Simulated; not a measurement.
# What other settings do to the phonons of EuSe (Fm-3m)

Which inputs matter for the phonons of EuSe (Fm-3m), and which break the run?

Method: DFT PBEsol+U, scalar-relativistic, plane waves, PAW.

**1. The starting structure**

Symmetry: Fm-3m, No. 225, cubic system. The conventional cell has a = 6.105 Å, b = 6.105 Å, c = 6.105 Å, α = 90.00°, β = 90.00°, γ = 90.00°. Nearest to Eu lie 6 Se at 3.05 Å. Nearest to Se lie 6 Eu at 3.05 Å. Farther neighbours and most contacts between anions are not listed.

Structure file:

```cif
data_structure
_symmetry_space_group_name_H-M 'P 1'
_symmetry_Int_Tables_number 1
_cell_length_a 4.3171
_cell_length_b 4.3171
_cell_length_c 4.3171
_cell_angle_alpha 60.000
_cell_angle_beta 60.000
_cell_angle_gamma 60.000
_cell_volume 56.89
loop_
_atom_site_label
_atom_site_type_symbol
_atom_site_fract_x
_atom_site_fract_y
_atom_site_fract_z
_atom_site_occupancy
Eu1 Eu 0.00000 0.00000 0.00000 1
Se2 Se 0.50000 0.50000 0.50000 1
```

**2. Modes at Γ**

The cell comes from relaxations at this level that are not shown. The zone centre comes first: it holds the modes that light can see, as far as symmetry allows. The response to a homogeneous field gives the Born charges and the dielectric tensor.

File input.yaml:

```yaml
crystal:
  lattice:
    - [0.0, 3.0526493535, 3.0526493535]
    - [3.0526493535, 0.0, 3.0526493535]
    - [3.0526493535, 3.0526493535, 0.0]
  atoms:
    - { symbol: Eu, position: [0.0, 0.0, 0.0], spin: 7.56 }
    - { symbol: Se, position: [0.5, 0.5, 0.5] }
kpoints:
  mp_grid: { grid: [8, 8, 8] }
hamiltonian:
  xc: pbesol
  hubbard: { sites: [{ species: Eu, l: f, u_eff: 6.0 }] }
scf:
  occupations: { method: gaussian, width: 0.02 }
  convergence: { dr2_threshold: 1.0e-10 }
output:
  eigenvalues: true
  populations: true
magnetization:
  spin_polarized: true
phonons:
  method: dfpt
  dielectric: true
  rigid_motions: translations
```

On the command line:

```
$ dft run input.yaml --threads 4 --pin off --max-ram 14336MiB --backend cpu --events-out ev --progress --plain --runs-dir out
```

Numbers of over 12 decimals in the logs are rounded to 6 here.

The program printed:

```text
Eu: projections on atomic orbitals take those of the free atom [Kr 4d10] 4f7 5s2 5p6 5d0 6s2, of charge +0.00 (hamiltonian.pseudopotentials.projection_atoms); the dataset's partial waves leave at most 1.0e-3 of an orbital's norm unspanned inside its sphere
Se: projections on atomic orbitals take those of the free atom [Ar] 3d10 4s2 4p4, of charge +0.00 (hamiltonian.pseudopotentials.projection_atoms); the dataset's partial waves leave at most 2.3e-6 of an orbital's norm unspanned inside its sphere
Engine: dft, aarch64-unknown-linux-gnu
Pseudopotentials: kind: paw
Pseudopotential: Eu, paw, valence charge 17, recommended cutoff 420 eV (normal), Eu.paw
Pseudopotential: Se, paw, valence charge 16, recommended cutoff 420 eV (normal), Se.paw
Functional definition: PBEsol
  exchange = pbesol_x
  correlation = pbesol_c
Crystal: 2 atoms, lattice volume = 56.893 Å³
Basis set: ecut = 420 eV, 1139 PW (Γ), exchange–correlation on 60×60×60 points (8 copies of the dense FFT grid, shifted against one another)
Bands: 27, of which v1, the nominal top of the filled ones, is band 17 counted from 1 (16 counted from 0)
Symmetry: 48 space group operations
Space group: Fm-3m (ITA 225), of the structure as read, at distance tolerance 3.8e-5 Å
Magnetic group: BNS 225.116 (UNI 1618), of the structure as read, at distance tolerance 3.8e-5 Å
k-points: 29 of 512
Non-local potential: Eu, projectors of the file, l = 0: 3, l = 1: 2, l = 2: 2, l = 3: 3
Non-local potential: Se, projectors of the file, l = 0: 2, l = 1: 2, l = 2: 3, l = 3: 1
PAW form: soft (Blöchl's): semilocal exchange-correlation on the pseudo side does not see the compensation charge
PAW frozen core: Eu, regenerated for the run's functional, and the local potential with it (the file was generated under x = pbe(κ = 0.804, μ = 0.219515), c = pbe(β = 0.066725))
PAW frozen core: Se, regenerated for the run's functional, and the local potential with it (the file was generated under x = pbe(κ = 0.804, μ = 0.219515), c = pbe(β = 0.066725))
PAW one-centre angular grid: Eu, 590 points (default); XC on 64 Gauss nodes
PAW one-centre angular grid: Se, 590 points (default); XC on 64 Gauss nodes
Initial density: superposition of atomic densities (chi_scale 0.1, normalization cell)
Initial wavefunctions: pseudopotential atomic-orbital guess
Functional: x = pbesol(κ = 0.804, μ = 0.123457), c = pbesol(β = 0.046)
Initial density: handed on by an earlier stage of this run
SCF 1 converged in 6 iterations: F = -14092.493673 eV  dr2 = 4.71e-12
  greatest PAW one-centre occupation: 1.000 electrons in one spin orbital (limit 2), on the Eu atom at site 0 (counted from 0), in its partial waves of l = 0
Bands: 25, of which v1, the nominal top of the filled ones, is band 17 counted from 1 (16 counted from 0)
k-points: 59 of 512 (irreducible under 8 space group operations, time reversal used)
Initial density: read from a saved state, or passed on in memory by an earlier SCF of this step, an earlier step, the calling program or the single point that the run made first
Starting moments: Σ|m| = 7.56 μB on 1 of 2 sites; this step starts from the density that it was given
iter 1 solved again at ethr=2.14e-8 eV; its pass at ethr=3.10e-3 eV (dr2=7.06e-6 eV) is discarded
SCF iter   1: F=—  HF=-14092.493673 eV  |F-HF|=—  |Δ(HF+E_count)|=         —  Δρ=4.98e-7 (↑4.98e-7 ↓2.91e-7)  dr2=5.87e-11  dr2_m=6.96e-11  M=7.000 μB ∫|m|=7.142 μB  β_m=0.30  ethr=2.14e-8  ⟨swp⟩=3.9  Hψ=22818  notcnv=0
eigensolver tolerance schedule: the retry pair's looser diagonalisation over-reported the residual by 120335.27 of it (diagonalisation noise at 4.91 of the residual, at the tolerance the schedule requests for it); recorded, not acted on — ethr = c·dr2/N_el stays at c = 1.0e-1
preconditioner: auto → none  [insulator: Δε(μ)=0.468 eV  Ē_g=13.655 eV  σ=0.020 eV  W_gap=1.00  n_scr=14 (ndim 8)  ℏωp=22.6 eV  f_vac=0.013  D(μ)=0.00/eV (n_scr^D=0)  ε∞_Penn≈3.7]
SCF iter   2: F=—  HF=-14092.493673 eV  |F-HF|=—  |Δ(HF+E_count)|=   1.16e-7  Δρ=2.69e-7 (↑2.48e-7 ↓2.69e-7)  dr2=4.43e-11  dr2_m=2.90e-11  M=7.000 μB ∫|m|=7.142 μB  β_m=0.28  ethr=1.00e-12  ⟨swp⟩=9.8  Hψ=17867  notcnv=0
SCF iter   3: F=-14092.493673 eV  HF=-14092.493673 eV  |F-HF|=3.64e-11  |Δ(HF+E_count)|=  9.09e-12  Δρ=2.11e-7 (↑1.94e-7 ↓2.11e-7)  dr2=9.91e-12  dr2_m=1.99e-11  M=7.000 μB ∫|m|=7.142 μB  ethr=1.00e-12  ⟨swp⟩=4.9  Hψ=12607  notcnv=0
SCF 2 converged in 3 iterations: F = -14092.493673 eV  dr2 = 9.91e-12
NSCF: frozen V_eff on 13 k-points
DFPT response loops at Γ: preconditioner auto → none (the input reference at scf.mixing.eps_inf says where Resta's filter doesn't serve); β = 0.30; Broyden in place of MSR1
── the response to a field inside a basis, on 8×8×8 k-points: an SCF that follows is theirs, and a resumed run solves both again ──
Bands: 21, of which v1, the nominal top of the filled ones, is band 17 counted from 1 (16 counted from 0)
k-points: 60 of 512 (irreducible under 12 space group operations)
Initial wavefunctions: pseudopotential atomic-orbital guess (no wavefunctions were taken with the density)
Eigensolver: Dense (120 Hₖ)
SCF iter   1: F=—  HF=-14092.491665 eV  |F-HF|=—  |Δ(HF+E_count)|=         —  Δρ=5.61e-5 (↑5.61e-5 ↓4.81e-5)  dr2=1.27e-6  dr2_m=3.60e-7  M=7.000 μB ∫|m|=7.142 μB  β_m=0.30  ethr=1.00e-1
preconditioner: auto → none  [insulator: Δε(μ)=0.749 eV  Ē_g=13.081 eV  σ=0.020 eV  W_gap=1.00  n_scr=14 (ndim 8)  ℏωp=22.6 eV  f_vac=0.013  D(μ)=0.00/eV (n_scr^D=0)  ε∞_Penn≈4.0]
SCF iter   2: F=—  HF=-14092.491665 eV  |F-HF|=—  |Δ(HF+E_count)|=   1.90e-7  Δρ=4.21e-5 (↑4.21e-5 ↓3.39e-5)  dr2=6.21e-7  dr2_m=2.44e-7  M=7.000 μB ∫|m|=7.142 μB  β_m=0.46  ethr=3.86e-9
SCF iter   3: F=—  HF=-14092.491666 eV  |F-HF|=—  |Δ(HF+E_count)|=   9.01e-7  Δρ=1.31e-5 (↑1.31e-5 ↓1.16e-5)  dr2=8.17e-8  dr2_m=2.50e-8  M=7.000 μB ∫|m|=7.142 μB  β_m=0.49  ethr=1.88e-9
SCF iter   4: F=—  HF=-14092.491666 eV  |F-HF|=—  |Δ(HF+E_count)|=   1.26e-7  Δρ=7.32e-6 (↑7.32e-6 ↓2.12e-6)  dr2=2.65e-8  dr2_m=7.71e-9  M=7.000 μB ∫|m|=7.142 μB  β_m=0.46  ethr=2.47e-10
SCF iter   5: F=—  HF=-14092.491666 eV  |F-HF|=—  |Δ(HF+E_count)|=   3.40e-9  Δρ=1.30e-6 (↑1.30e-6 ↓9.72e-7)  dr2=2.54e-10  dr2_m=4.66e-10  M=7.000 μB ∫|m|=7.142 μB  β_m=0.56  ethr=8.04e-11
SCF iter   6: F=-14092.491666 eV  HF=-14092.491666 eV  |F-HF|=6.55e-11  |Δ(HF+E_count)|=  6.26e-10  Δρ=4.66e-7 (↑4.66e-7 ↓4.03e-7)  dr2=4.39e-11  dr2_m=5.83e-11  M=7.000 μB ∫|m|=7.142 μB  ethr=1.00e-12
SCF 1 converged in 6 iterations: F = -14092.491666 eV  dr2 = 4.39e-11
  greatest PAW one-centre occupation: 1.001 electrons in one spin orbital (limit 2), on the Eu atom at site 0 (counted from 0), in its partial waves of l = 0
DFPT response loops at Γ: mixed as the last ones told, above
WARN: field response: ε∞ stands inside a basis, on 8×8×8 points; the force constants stand on the 8×8×8 k-mesh, whose period is 11.24 times the interband length at k = (0.0000, -0.5000, -0.5000) (spin ↑), direct gap 1.013 eV, under 14: take them and everything formed from them as unconverged, and compare with a denser kpoints.mp_grid
SCF converged after 3 iterations
Magnetization: 7.0000 μB (20.0000 up, 13.0000 down)
Absolute magnetization: 7.1371 μB (∫|ρ↑−ρ↓|, with the PAW one-centre terms)
Spin contamination: 0.0093 ħ² per cell (⟨S²⟩ above its minimum at these occupations)
Per-site moments (μB) at R_I (Å): [(6.876562, 1.259218), (-0.065928, 1.259218)]
Free energy (F): -14092.493673 eV
Harris-Foulkes:  -14092.493673 eV  (|F-HF|=3.64e-11)
Internal energy: -14092.493673 eV  (E = F + TS)
E sigma→0 (E₀):  -14092.493673 eV
Fermi energy:    10.006268 eV
--- Per-component energies (eV) ---
  E_band       = -373.199781
  E_kinetic    = 471.202940
  E_local      = -4340.059879  (includes V_loc(G=0)·N_el)
  E_nonlocal   = -110.546710
  E_hartree    = 1969.441801
  E_xc         = -279.730046
  E_vxc        = -301.134011  (∫ρ·V_xc dr)
  E_hubbard    = 0.124315  (on-site DFT+U / exact-exchange correction)
  E_vhub       = -20.703785  (the Hubbard potential's part of the band-sum identity)
  E_paw        = -8158.717747  (= ΣΔE_a)
  E_vpaw       = -10.841480  (= ΣTr[D̂ρ^β])
  E_aug_tail   = -0.000597  (compensation charges beyond the density's cutoff)
  E_ewald      = -3645.803031
  E_core_change = 1.595282  (= ΣΔE_core)
  E_smearing   = -0.000000  (= −TS)
  E_closure    = 0.000000  (closes the sum)
  Σ components = -14092.493673   (vs F -14092.493673, Δ=0.00e0)
--- Band table (eV; the first three rows and the last of 118) ---
  k-point 0 ↑: bands = [... 13 lower, 8.3601, 8.5451, 8.5451, 8.5451, 9.7723, 9.7723, 9.7723, 11.6606, ... 4 higher]
  k-point 1 ↑: bands = [... 13 lower, 8.3719, 8.5236, 8.5236, 8.5459, 9.2161, 9.4345, 9.4345, 12.0433, ... 4 higher]
  k-point 2 ↑: bands = [... 13 lower, 8.3957, 8.4760, 8.4760, 8.5477, 8.7455, 8.9128, 8.9128, 12.3544, ... 4 higher]
  k-point 58 ↓: bands = [... 13 lower, 13.3923, 13.3923, 15.0847, 15.8027, 16.7945, 18.7545, 18.7545, 19.0324, ... 4 higher]
Occupation matrices written to <dir>
--- Phonons (Γ-DFPT): 2 representative perturbations + reference, on 59 of 512 k-points (Σ response iterations 21) ---
  k mesh reduced under 8 symmetry operations, with k and −k counted as one. Each operation leaves every solved perturbation unchanged. A smaller set is not considered because the run has a Hubbard term
  ASR residual: 6.335e-5 → 0.000e0 eV/Å²; symmetrization residual: 9.133e-8 eV/Å²
  ASR residual per site (eV/Å²): 6.33e-5 3.99e-5
  Γ frequencies (cm⁻¹): 0.00 0.00 0.00 124.43 124.43 124.43
  ε∞ (high-frequency dielectric tensor):
        7.444075    -0.000000     0.000000
       -0.000000     7.444075    -0.000000
        0.000000    -0.000000     7.444075
  ε⁰ (static dielectric tensor: ions relaxed, cell fixed):
       14.679008     0.000000    -0.000000
        0.000000    14.679008    -0.000000
       -0.000000    -0.000000    14.679008
  ε⁰ − ε∞ (ionic part):
        7.234933     0.000000    -0.000000
        0.000000     7.234933     0.000000
       -0.000000     0.000000     7.234933
  softest optical mode at Γ: 124.43 cm⁻¹; the repairs (sum rule, projections) moved no ω² at Γ by more than (0.37 cm⁻¹)²
  Born effective charges Z* (e; rows j = field, columns β = displacement):
    site 0:
         2.59439    0.00000   -0.00000
         0.00000    2.59439   -0.00000
        -0.00000   -0.00000    2.59439
    site 1:
        -2.59439   -0.00000    0.00000
        -0.00000   -2.59439    0.00000
         0.00000    0.00000   -2.59439
  Z* charge neutrality: 9.174e-4 e pre-enforcement
  solved inside a basis spanned on kpoints, on 8×8×8 k-points, its susceptibility summed on 12×12×12: ε∞ is read to err by 2.4e-2, Z* by 1.8e-2 e (field_mesh: kpoints solves on kpoints); Z* is corrected for what the basis lacks
  optical modes at Γ without the LO–TO term, one row a degenerate level:
      ω (cm⁻¹)  modes    IR ((D/Å)²/amu)
        124.43      3             8.9647
  optical modes at Γ + LO–TO along q̂ = [1.0000, 0.0000, 0.0000]:
      ω (cm⁻¹)  modes    IR ((D/Å)²/amu)
        124.43      2             5.9765
        174.74      1             2.9882
  optical modes at Γ + LO–TO along q̂ = [0.0000, 1.0000, 0.0000]:
      ω (cm⁻¹)  modes    IR ((D/Å)²/amu)
        124.43      2             5.9765
        174.74      1             2.9882
  optical modes at Γ + LO–TO along q̂ = [0.0000, 0.0000, 1.0000]:
      ω (cm⁻¹)  modes    IR ((D/Å)²/amu)
        124.43      2             5.9765
        174.74      1             2.9882
--- Löwdin populations: 2 sites ---
  site symbol       q [e]    m [muB]
     0     Eu     16.7438     7.0854
     1     Se     16.2287    -0.0911
  spilling = 0.000833 (of n_electrons = 33.000000)
```

It took 79 s on 4 threads of Arm Neoverse V2, shared host; peak memory 1 GiB; 4.9 min of CPU time.

The column dr2 measures how far the density is from self-consistency, as an energy; F and HF (Harris–Foulkes) agree once it is small.

This step gave:

```
magnetization                                           : 7 μB
absolute magnetization                                  : 7.137 μB
site moments                                            : 6.877, -0.06593 μB
gap on the k-mesh                                       : 0.4679 eV
volume per atom                                         : 28.45 Å³
gap by spin                                             : 0.4679, 1.926 eV
sum-rule residual before enforcement                    : 6.33e-5 eV/Å²
miss of the charge sum rule                             : 9.17e-4 e
estimated error of the dielectric tensor                : 0.02396
estimated error of the Born charges                     : 0.01813 e
point group                                             : m-3m
highest optical mode at the zone centre (no LO-TO term) : 124.4 cm⁻¹
lowest optical zone-centre mode                         : 124.4 cm⁻¹
mean high-frequency dielectric constant                 : 7.444
largest Born charge (third of the trace)                : 2.594 e
mean static dielectric constant                         : 14.68
```

Without the LO-TO term. Patterns of degenerate modes are one choice out of their space. Modes at Γ, with each element's share of the kinetic energy:

```
mode  frequency (cm⁻¹)  symmetry  Eu %  Se %
   1               0.0  acoustic    66    34
   2               0.0  acoustic    66    34
   3               0.0  acoustic    66    34
   4             124.4       T1u    34    66
   5             124.4       T1u    34    66
   6             124.4       T1u    34    66
```

Displacements in mode 6 (124.4 cm⁻¹), the largest set to 1:
```
Eu1  0.00  0.00 -0.52
Se2  0.00  0.00  1.00
```

Before it was imposed, the acoustic sum rule was missed by 6.3e-5 eV/Å² and the charge sum rule by 9.2e-4 e. Small misses are needed for a sound result but don't prove that mesh and cutoff are converged. The lowest optical mode is real, 124 cm⁻¹.

The log warns of the k mesh: “the force constants stand on the 8×8×8 k-mesh, whose period is 11.24 times the interband length at k = (0.0000, -0.5000, -0.5000) (spin ↑), direct gap 1.013 eV, under 14: take them and everything formed from them as unconverged”.

[end of part 1 of 2]

[Logs are printed without paths, hosts, clocks, repeated set-up lines and the standing remarks that a program may print on its own settings, such as how far it seeks lower states.]

[Hosts, paths, dates, database ids (printed as entryN), source tags and the programs' standing remarks are cut or masked in the printed files.]
